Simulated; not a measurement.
# CaO (Fm-3m): V_O, q = 0

One charge state (0) of a vacancy in CaO (Fm-3m), run in a cell of 54 host atoms with 1 O taken out.

Program: an electronic-structure code. Level of theory: plane-wave PAW DFT, r2SCAN; relaxation and single points of a defect supercell. Results are calculated unless marked as measured.

## Step 1: Starting point

The cell holds 53 atoms: 27 Ca and 26 O. Its edges and angles: a = 10.325 Å, b = 10.325 Å, c = 10.325 Å, α = 60.0°, β = 60.0°, γ = 60.0°. It derives from CaO (space group Fm-3m). Nearest the centre at fractional (0.500, 0.500, 0.500): Ca28 at 2.43 Å, Ca32 at 2.43 Å, Ca44 at 2.43 Å, Ca34 at 2.43 Å, Ca50 at 2.43 Å, Ca46 at 2.43 Å, O12 at 3.44 Å, O16 at 3.44 Å.

The host's dielectric constants go in as inputs: 3.85 for the electrons alone, 16.67 with the ions, computed on the host (DFPT, PBEsol, on the r2SCAN cell), and a cell off the functional's own equilibrium shifts the ionic part.

The relaxed host is scaled by +1.5 % along all axes; the dielectric constants are those of the unstrained host.

The cell's shortest repeat is 10.3 Å.

## Step 2: Relaxing the atoms, r2SCAN

Random displacements of about 0.05 Å break the site symmetry at the start, so that the relaxation can reach a distorted minimum if there is one. Forces are taken at one point at (¼, ¼, ¼).

File q0.relax/input.yaml:

```yaml
crystal:
  lattice:
    - [0.0, 7.30097332, 7.30097332]
    - [7.30097332, 0.0, 7.30097332]
    - [7.30097332, 7.30097332, 0.0]
  atoms:
    - { symbol: Ca, position: [0.0, 0.0, 0.0] }
    - { symbol: O, position: [0.16666667, 0.16666667, 0.16666667] }
    - { symbol: Ca, position: [0.0, 0.0, 0.33333333] }
    - { symbol: O, position: [0.16666667, 0.16666667, 0.5] }
    - { symbol: Ca, position: [0.0, 0.0, 0.66666667] }
    - { symbol: O, position: [0.16666667, 0.16666667, 0.83333333] }
    - { symbol: Ca, position: [0.0, 0.33333333, 0.0] }
    - { symbol: O, position: [0.16666667, 0.5, 0.16666667] }
    - { symbol: Ca, position: [0.0, 0.33333333, 0.33333333] }
    - { symbol: O, position: [0.16666667, 0.5, 0.5] }
    - { symbol: Ca, position: [0.0, 0.33333333, 0.66666667] }
    - { symbol: O, position: [0.16666667, 0.5, 0.83333333] }
    - { symbol: Ca, position: [0.0, 0.66666667, 0.0] }
    - { symbol: O, position: [0.16666667, 0.83333333, 0.16666667] }
    - { symbol: Ca, position: [0.0, 0.66666667, 0.33333333] }
    - { symbol: O, position: [0.16666667, 0.83333333, 0.5] }
    - { symbol: Ca, position: [0.0, 0.66666667, 0.66666667] }
    - { symbol: O, position: [0.16666667, 0.83333333, 0.83333333] }
    - { symbol: Ca, position: [0.33333333, 0.0, 0.0] }
    - { symbol: O, position: [0.5, 0.16666667, 0.16666667] }
    - { symbol: Ca, position: [0.33333333, 0.0, 0.33333333] }
    - { symbol: O, position: [0.5, 0.16666667, 0.5] }
    - { symbol: Ca, position: [0.33333333, 0.0, 0.66666667] }
    - { symbol: O, position: [0.5, 0.16666667, 0.83333333] }
    - { symbol: Ca, position: [0.33333333, 0.33333333, 0.0] }
    - { symbol: O, position: [0.5, 0.5, 0.16666667] }
    - { symbol: Ca, position: [0.33333333, 0.33333333, 0.33333333] }
    - { symbol: Ca, position: [0.33333333, 0.33333333, 0.66666667] }
    - { symbol: O, position: [0.5, 0.5, 0.83333333] }
    - { symbol: Ca, position: [0.33333333, 0.66666667, 0.0] }
    - { symbol: O, position: [0.5, 0.83333333, 0.16666667] }
    - { symbol: Ca, position: [0.33333333, 0.66666667, 0.33333333] }
    - { symbol: O, position: [0.5, 0.83333333, 0.5] }
    - { symbol: Ca, position: [0.33333333, 0.66666667, 0.66666667] }
    - { symbol: O, position: [0.5, 0.83333333, 0.83333333] }
    - { symbol: Ca, position: [0.66666667, 0.0, 0.0] }
    - { symbol: O, position: [0.83333333, 0.16666667, 0.16666667] }
    - { symbol: Ca, position: [0.66666667, 0.0, 0.33333333] }
    - { symbol: O, position: [0.83333333, 0.16666667, 0.5] }
    - { symbol: Ca, position: [0.66666667, 0.0, 0.66666667] }
    - { symbol: O, position: [0.83333333, 0.16666667, 0.83333333] }
    - { symbol: Ca, position: [0.66666667, 0.33333333, 0.0] }
    - { symbol: O, position: [0.83333333, 0.5, 0.16666667] }
    - { symbol: Ca, position: [0.66666667, 0.33333333, 0.33333333] }
    - { symbol: O, position: [0.83333333, 0.5, 0.5] }
    - { symbol: Ca, position: [0.66666667, 0.33333333, 0.66666667] }
    - { symbol: O, position: [0.83333333, 0.5, 0.83333333] }
    - { symbol: Ca, position: [0.66666667, 0.66666667, 0.0] }
    - { symbol: O, position: [0.83333333, 0.83333333, 0.16666667] }
    - { symbol: Ca, position: [0.66666667, 0.66666667, 0.33333333] }
    - { symbol: O, position: [0.83333333, 0.83333333, 0.5] }
    - { symbol: Ca, position: [0.66666667, 0.66666667, 0.66666667] }
    - { symbol: O, position: [0.83333333, 0.83333333, 0.83333333] }
  host:
    repeats: [3, 3, 3]
    atoms:
      - { symbol: Ca, position: [0.0, 0.0, 0.0] }
      - { symbol: O, position: [0.5, 0.5, 0.5] }
basis:
  ecutwfc: 500
  xc_grid: 2
hamiltonian:
  xc: r2scan
  pseudopotentials: { kind: paw, paw: { folder: soft_1 } }
kpoints:
  mp_grid: { grid: [1, 1, 1], shift: [0.25, 0.25, 0.25] }
scf:
  occupations: { method: fixed }
  max_iter: 60
output:
  forces: true
  charged_corrections:
    epsilon: 3.85
    static_epsilon: 16.67
    defect_position: [0.5, 0.5, 0.5]
relax:
  f_tol: 0.02
  max_steps: 80
  random_displacement: { amplitude: 0.05, seed: 8286 }
checkpoint:
  write: "../q0.relax.run"
  compress: false
  write_wavefunctions: true
  write_every: 100000
```

Run with:

```console
$ dft run input.yaml --threads 4 --pin off --max-ram 15073MiB --backend cpu --events-out ev --progress --plain --runs-dir out
```

Numbers of over 12 decimals in the logs are rounded to 6 here.

The program printed:

```text
[... repeated set-up lines and file paths are left out, and long positions are rounded to six places ...]
Engine: dft, aarch64-unknown-linux-gnu
Pseudopotentials: kind: paw
Pseudopotential: Ca, paw, valence charge 10, recommended cutoff 500 eV (meta_gga), soft_1/Ca.paw
Pseudopotential: O, paw, valence charge 6, recommended cutoff 500 eV (meta_gga), soft_1/O.paw
Functional definition: r2SCAN
  parameter k0 = 0.174
  parameter k1 = 0.065
  parameter a1 = 4.9479
  exchange = r2scan_x(k0 = k0, k1 = k1, a1 = a1)
  correlation = r2scan_c
Crystal: 53 atoms, lattice volume = 778.345 Å³
Basis set: ecut = 500 eV, 19795 PW (Γ), exchange–correlation on 160×160×160 points (8 copies of the dense FFT grid, shifted against one another)
Bands: 266, of which v1, the nominal top of the filled ones, is band 213 counted from 1 (212 counted from 0)
Symmetry: 1 space group operations
k-points: 1
Non-local potential: Ca, projectors of the file, l = 0: 3, l = 1: 2, l = 2: 2
Non-local potential: O, projectors of the file, l = 0: 2, l = 1: 2, l = 2: 1
PAW form: soft (Blöchl's): semilocal exchange-correlation on the pseudo side does not see the compensation charge
PAW frozen core: Ca, regenerated for the run's functional (the file was generated under x = pbe(κ = 0.804, μ = 0.219515), c = pbe(β = 0.066725))
PAW frozen core: O, regenerated for the run's functional (the file was generated under x = pbe(κ = 0.804, μ = 0.219515), c = pbe(β = 0.066725))
PAW one-centre angular grid: Ca, 302 points (default); XC on 160 Gauss nodes
PAW one-centre angular grid: O, 302 points (default); XC on 160 Gauss nodes
Initial density: superposition of atomic densities (chi_scale 0.1, normalization cell, long waves kept (reshape's long-wave potential 0.33 eV rms))
Initial wavefunctions: pseudopotential atomic-orbital guess
Functional: x = r2scan, c = r2scan; τ floored in thin density (d = 2e-4 eV/Å³)
SCF iter   1: F=—  HF=-64072.891731 eV  |F-HF|=—  |Δ(HF+E_count)|=         —  Δρ=9.22e-2  dr2=6.25e1  dr2_τ=1.20e0  ethr=3.10e-3  ⟨swp⟩=8.0  Hψ=1118  notcnv=0  defer=53
preconditioner: auto → Resta (q_TF=auto, 2.468 Å⁻¹)  ε∞=3.0  [insulator: Δε(μ)=2.350 eV  Ē_g=18.123 eV  n_scr=180 (ndim 8)  ℏωp=25.7 eV  f_vac=0.000  ε∞_Penn≈3.0]
SCF iter   2: F=—  HF=-64065.975624 eV  |F-HF|=—  |Δ(HF+E_count)|=    6.92e0  Δρ=3.93e-2  dr2=1.31e1  dr2_τ=2.16e0  ethr=3.10e-3  ⟨swp⟩=6.0  Hψ=820  notcnv=0  defer=50
SCF iter   3: F=—  HF=-64065.046409 eV  |F-HF|=—  |Δ(HF+E_count)|=   9.29e-1  Δρ=1.77e-2  dr2=2.73e0  dr2_τ=1.55e-1  ethr=3.09e-3  ⟨swp⟩=2.0  Hψ=360  notcnv=0  defer=50
SCF iter   4: F=—  HF=-64066.104055 eV  |F-HF|=—  |Δ(HF+E_count)|=    1.06e0  Δρ=4.46e-3  dr2=1.22e-1  dr2_τ=1.22e-2  ethr=6.42e-4  ⟨swp⟩=3.0  Hψ=491  notcnv=0  defer=50
SCF iter   5: F=—  HF=-64066.146819 eV  |F-HF|=—  |Δ(HF+E_count)|=   4.28e-2  Δρ=1.75e-3  dr2=1.92e-2  dr2_τ=2.34e-3  ethr=2.87e-5  ⟨swp⟩=4.0  Hψ=389  notcnv=0  defer=50
SCF iter   6: F=—  HF=-64066.144478 eV  |F-HF|=—  |Δ(HF+E_count)|=   2.34e-3  Δρ=5.77e-4  dr2=1.84e-3  dr2_τ=2.93e-4  ethr=4.52e-6  ⟨swp⟩=2.0  Hψ=329  notcnv=0  defer=51
SCF iter   7: F=—  HF=-64066.146524 eV  |F-HF|=—  |Δ(HF+E_count)|=   2.05e-3  Δρ=1.26e-4  dr2=7.80e-5  dr2_τ=1.16e-5  ethr=4.31e-7  ⟨swp⟩=2.0  Hψ=372  notcnv=0  defer=51
SCF iter   8: F=-64066.146606 eV  HF=-64066.146610 eV  |F-HF|=3.73e-6  |Δ(HF+E_count)|=   8.52e-5  Δρ=3.64e-5  dr2=8.20e-6  dr2_τ=8.64e-7  ethr=2.35e-9  ⟨swp⟩=6.0  Hψ=855  notcnv=0
SCF 1 converged in 8 iterations: F = -64066.146606 eV  dr2 = 8.20e-6
  greatest PAW one-centre occupation: 0.995 electrons in one spin orbital (limit 2), on the Ca atom at site 45 (counted from 0), in its partial waves of l = 0
relax step   1: F+E_penalty+E_count = -64066.14660587 eV  Δ(F+E_penalty+E_count) = +0.000e0 eV  max|allowed force component| = 8.450e-1 eV/Å  Δτ_max = 0.0000 Å  (8 SCF iters, dr2 threshold 1.00e-5 eV, accepted)
[... the SCF cycles and remarks between the steps are left out from here to the last step ...]
relax step   2: F+E_penalty+E_count = -64065.98968807 eV  Δ(F+E_penalty+E_count) = +1.569e-1 eV  max|allowed force component| = 1.118e0 eV/Å  Δτ_max = 0.1987 Å  (6 SCF iters, dr2 threshold 4.46e-5 eV, rejected (line search))
relax step   3: F+E_penalty+E_count = -64066.74337229 eV  Δ(F+E_penalty+E_count) = -5.968e-1 eV  max|allowed force component| = 7.802e-2 eV/Å  Δτ_max = 0.0994 Å  (9 SCF iters, accepted)
SCF iter   1: F=—  HF=-64066.728783 eV  |F-HF|=—  |Δ(HF+E_count)|=         —  Δρ=7.98e-4  dr2=4.60e-3  dr2_τ=6.68e-2  ethr=1.83e-5  ⟨swp⟩=5.0  Hψ=533  notcnv=0  defer=51
SCF iter   2: F=—  HF=-64066.747447 eV  |F-HF|=—  |Δ(HF+E_count)|=   1.87e-2  Δρ=3.83e-4  dr2=1.22e-3  dr2_τ=1.03e-4  ethr=1.08e-6  ⟨swp⟩=2.0  Hψ=499  notcnv=0  defer=51
SCF iter   3: F=—  HF=-64066.747181 eV  |F-HF|=—  |Δ(HF+E_count)|=   2.66e-4  Δρ=1.84e-4  dr2=1.88e-4  dr2_τ=3.52e-5  ethr=2.86e-7  ⟨swp⟩=2.0  Hψ=405  notcnv=0  defer=48
SCF iter   4: F=—  HF=-64066.747184 eV  |F-HF|=—  |Δ(HF+E_count)|=   3.11e-6  Δρ=6.01e-5  dr2=1.59e-5  dr2_τ=4.12e-6  ethr=4.42e-8  ⟨swp⟩=2.0  Hψ=324  notcnv=0  defer=48
SCF iter   5: F=—  HF=-64066.748666 eV  |F-HF|=—  |Δ(HF+E_count)|=   1.48e-3  Δρ=1.71e-5  dr2=2.12e-6  dr2_τ=3.90e-7  ethr=3.73e-9  ⟨swp⟩=2.0  Hψ=405  notcnv=0  defer=47
SCF iter   6: F=—  HF=-64066.748666 eV  |F-HF|=—  |Δ(HF+E_count)|=   4.27e-7  Δρ=5.05e-6  dr2=1.02e-7  dr2_τ=1.66e-8  ethr=4.97e-10  ⟨swp⟩=2.0  Hψ=371  notcnv=0  defer=47
SCF iter   7: F=-64066.748666 eV  HF=-64066.748667 eV  |F-HF|=2.99e-8  |Δ(HF+E_count)|=   1.09e-7  Δρ=2.56e-6  dr2=3.98e-8  dr2_τ=4.68e-9  ethr=2.35e-11  ⟨swp⟩=4.0  Hψ=697  notcnv=0
SCF 4 converged in 7 iterations: F = -64066.748666 eV  dr2 = 3.98e-8
relax step   4: F+E_penalty+E_count = -64066.74866649 eV  Δ(F+E_penalty+E_count) = -5.294e-3 eV  max|allowed force component| = 6.882e-3 eV/Å  Δτ_max = 0.0104 Å  (7 SCF iters, accepted)
NSCF: frozen V_eff on 1 k-points
the band table was solved once a step of the walk had ended and its energy, with any forces and stress, was formed, with the checks that follow a solve (1234 applications of the Hamiltonian). They found nothing against the state; [...]
iter 1 solved again at ethr=9.64e-12 eV; its pass at ethr=3.10e-3 eV (dr2=4.11e-8 eV) is discarded
SCF iter   1: F=—  HF=-64066.748667 eV  |F-HF|=—  |Δ(HF+E_count)|=         —  Δρ=2.57e-6  dr2=4.00e-8  dr2_τ=4.69e-9  ethr=9.64e-12  ⟨swp⟩=1.0  Hψ=738  notcnv=0
SCF iter   2: F=-64066.748667 eV  HF=-64066.748667 eV  |F-HF|=1.11e-9  |Δ(HF+E_count)|=   6.97e-9  Δρ=7.29e-7  dr2=3.17e-9  dr2_τ=1.47e-9  ethr=9.38e-12  ⟨swp⟩=3.0  Hψ=586  notcnv=0
SCF 5 converged in 2 iterations: F = -64066.748667 eV  dr2 = 3.17e-9
NSCF: frozen V_eff on 1 k-points
the band table was solved once a step of the walk had ended and its energy, with any forces and stress, was formed, with the checks that follow a solve (883 applications of the Hamiltonian). They found nothing against the state; [...]
SCF converged after 2 iterations
Free energy (F): -64066.748667 eV
Harris-Foulkes:  -64066.748667 eV  (|F-HF|=1.11e-9)
Internal energy: -64066.748667 eV  (E = F + TS)
E sigma→0 (E₀):  -64066.748667 eV
Fermi energy:    9.931244 eV
--- Per-component energies (eV) ---
  E_band       = -3327.156852
  E_kinetic    = 11313.001140
  E_local      = -24866.183417  (includes V_loc(G=0)·N_el)
  E_nonlocal   = 3759.225264
  E_hartree    = 8309.289365
  E_xc         = -5320.774987
  E_vxc        = -7576.782128  (∫ρ·V_xc dr)
  E_paw        = -27797.394237  (= ΣΔE_a)
  E_vpaw       = -3041.955178  (= ΣTr[D̂ρ^β])
  E_aug_tail   = 0.006021  (compensation charges beyond the density's cutoff)
  E_vtau       = 466.956037  (kinetic-family band-sum trace: ∫τ·v_τ [+ j·A + Jᵃ·Aᵃ] dr)
  E_ewald      = -29457.129377
  E_core_change = -6.788439  (= ΣΔE_core)
  E_smearing   = -0.000000  (= −TS)
  E_closure    = 0.000000  (closes the sum)
  Σ components = -64066.748667   (vs F -64066.748667, Δ=0.00e0)
--- Forces (eV/Å), atoms counted from 1 ---
  atom   1  Ca    -0.00071062     0.00001679    -0.00081746
  atom   2  O      0.00168538     0.00117450     0.00174411
  [... 9 atoms left out ...]
  atom  12  O      0.00030212    -0.00145615    -0.00081372
  [... 3 atoms left out ...]
  atom  16  O      0.00286802    -0.00018070     0.00074313
  [... 11 atoms left out ...]
  atom  28  Ca    -0.00129579     0.00657943     0.00249618
  atom  29  O      0.00011691    -0.00130328     0.00256816
  [... 1 atom left out ...]
  atom  31  O      0.00122951    -0.00150216     0.00317963
  atom  32  Ca    -0.00146922    -0.00208837     0.00651418
  [... 1 atom left out ...]
  atom  34  Ca    -0.00304621     0.00141922     0.00242557
  [... 9 atoms left out ...]
  atom  44  Ca     0.00195703     0.00322571    -0.00415657
  [... 1 atom left out ...]
  atom  46  Ca    -0.00123805    -0.00067393    -0.00688508
  [... 3 atoms left out ...]
  atom  50  Ca     0.00140855    -0.00367585     0.00111625
  [... 3 atoms left out ...]
  max |Σ_I F_I| component: 1.36e-4 eV/Å
--- Band table (eV) ---
  k-point 0: bands = ["-32.3668", "-32.3307", "-32.3158", "-32.3156", [... 258 left out ...] "14.9336", "14.9770", "15.0307", "15.0313"]
--- Relaxed structure (4 steps of the walk, 3 accepted, 0 SCFs on fresh bases) ---
  F+E_penalty+E_count = -64066.74866649 eV   max|allowed force component| = 6.882e-3 eV/Å
  atoms:
    - { symbol: Ca, position: [-7.472772956134983e-7, -0.000538, 0.000276] }
    - { symbol: O, position: [0.166539, 0.165964, 0.166838] }
    [... 9 atoms left out ...]
    - { symbol: O, position: [0.165203, 0.499436, 0.835085] }
    [... 3 atoms left out ...]
    - { symbol: O, position: [0.165208, 0.834169, 0.500300] }
    [... 11 atoms left out ...]
    - { symbol: Ca, position: [0.328549, 0.328134, 0.671252] }
    - { symbol: O, position: [0.500117, 0.499515, 0.834982] }
    [... 1 atom left out ...]
    - { symbol: O, position: [0.499983, 0.834135, 0.165571] }
    - { symbol: Ca, position: [0.328551, 0.670345, 0.329072] }
    [... 1 atom left out ...]
    - { symbol: Ca, position: [0.328944, 0.670790, 0.671691] }
    [... 9 atoms left out ...]
    - { symbol: Ca, position: [0.671000, 0.328144, 0.328856] }
    [... 1 atom left out ...]
    - { symbol: Ca, position: [0.671399, 0.328537, 0.671585] }
    [... 3 atoms left out ...]
    - { symbol: Ca, position: [0.671365, 0.670735, 0.329341] }
    [... 3 atoms left out ...]
```

The job ended after 67 s (4 threads of Arm Neoverse V2, shared host; peak memory 2 GiB; 4.3 min of CPU time).

Step by step:

| step | energy less that of the first step (eV) | largest force component (eV/Å) |
| --- | --- | --- |
| 1 | 0.0000 | 0.8450 |
| 2 | 0.1569 | 1.1184 |
| 3 | -0.5968 | 0.0780 |
| 4 | -0.6021 | 0.0069 |

Relaxation step 2 was tried and not accepted.

The atoms that moved most (Å, from the sites as typed, ahead of the random displacement, the mean shift of all atoms taken out):

| atom | dx | dy | dz | length |
| --- | --- | --- | --- | --- |
| Ca34 | 0.069 | 0.003 | 0.002 | 0.069 |
| Ca28 | -0.002 | -0.004 | -0.069 | 0.069 |
| Ca44 | -0.069 | -0.003 | -0.002 | 0.069 |
| Ca46 | 0.003 | 0.068 | 0.004 | 0.069 |
| Ca50 | 0.003 | 0.003 | 0.068 | 0.068 |
| Ca32 | -0.002 | -0.068 | -0.004 | 0.068 |
| O10 | -0.002 | -0.011 | -0.011 | 0.015 |
| O45 | 0.001 | 0.011 | 0.011 | 0.015 |

The largest force component ends at 0.0069 eV/Å, within the tolerance of 0.02 eV/Å. The energy fell by 0.60 eV, counted from the randomly displaced start.

Neighbours of the ideal centre at the end:

| atom | distance (Å) |
| --- | --- |
| Ca50 | 2.498 |
| Ca32 | 2.500 |
| Ca34 | 2.500 |
| Ca46 | 2.504 |
| Ca44 | 2.504 |
| Ca28 | 2.507 |
| O31 | 3.452 |
| O33 | 3.452 |
| O16 | 3.454 |
| O43 | 3.455 |
| O45 | 3.456 |
| O26 | 3.456 |
| O29 | 3.457 |
| O12 | 3.458 |
| O10 | 3.459 |
| O39 | 3.460 |

(Continued in part 2 of 2.)

[Logs are printed without paths, hosts, clocks, repeated set-up lines and the standing remarks that a program may print on its own settings, such as how far it seeks lower states.]

[Hosts, paths, dates, database ids (printed as entryN), source tags and the programs' standing remarks are cut or masked in the printed files.]

[A defect's name tells the site on which it was built; relaxed atoms can leave that site.]

[For some hosts the program warned that the k-mesh of the response run may be too coarse for force constants and the static dielectric constant; such warnings are not shown here.]
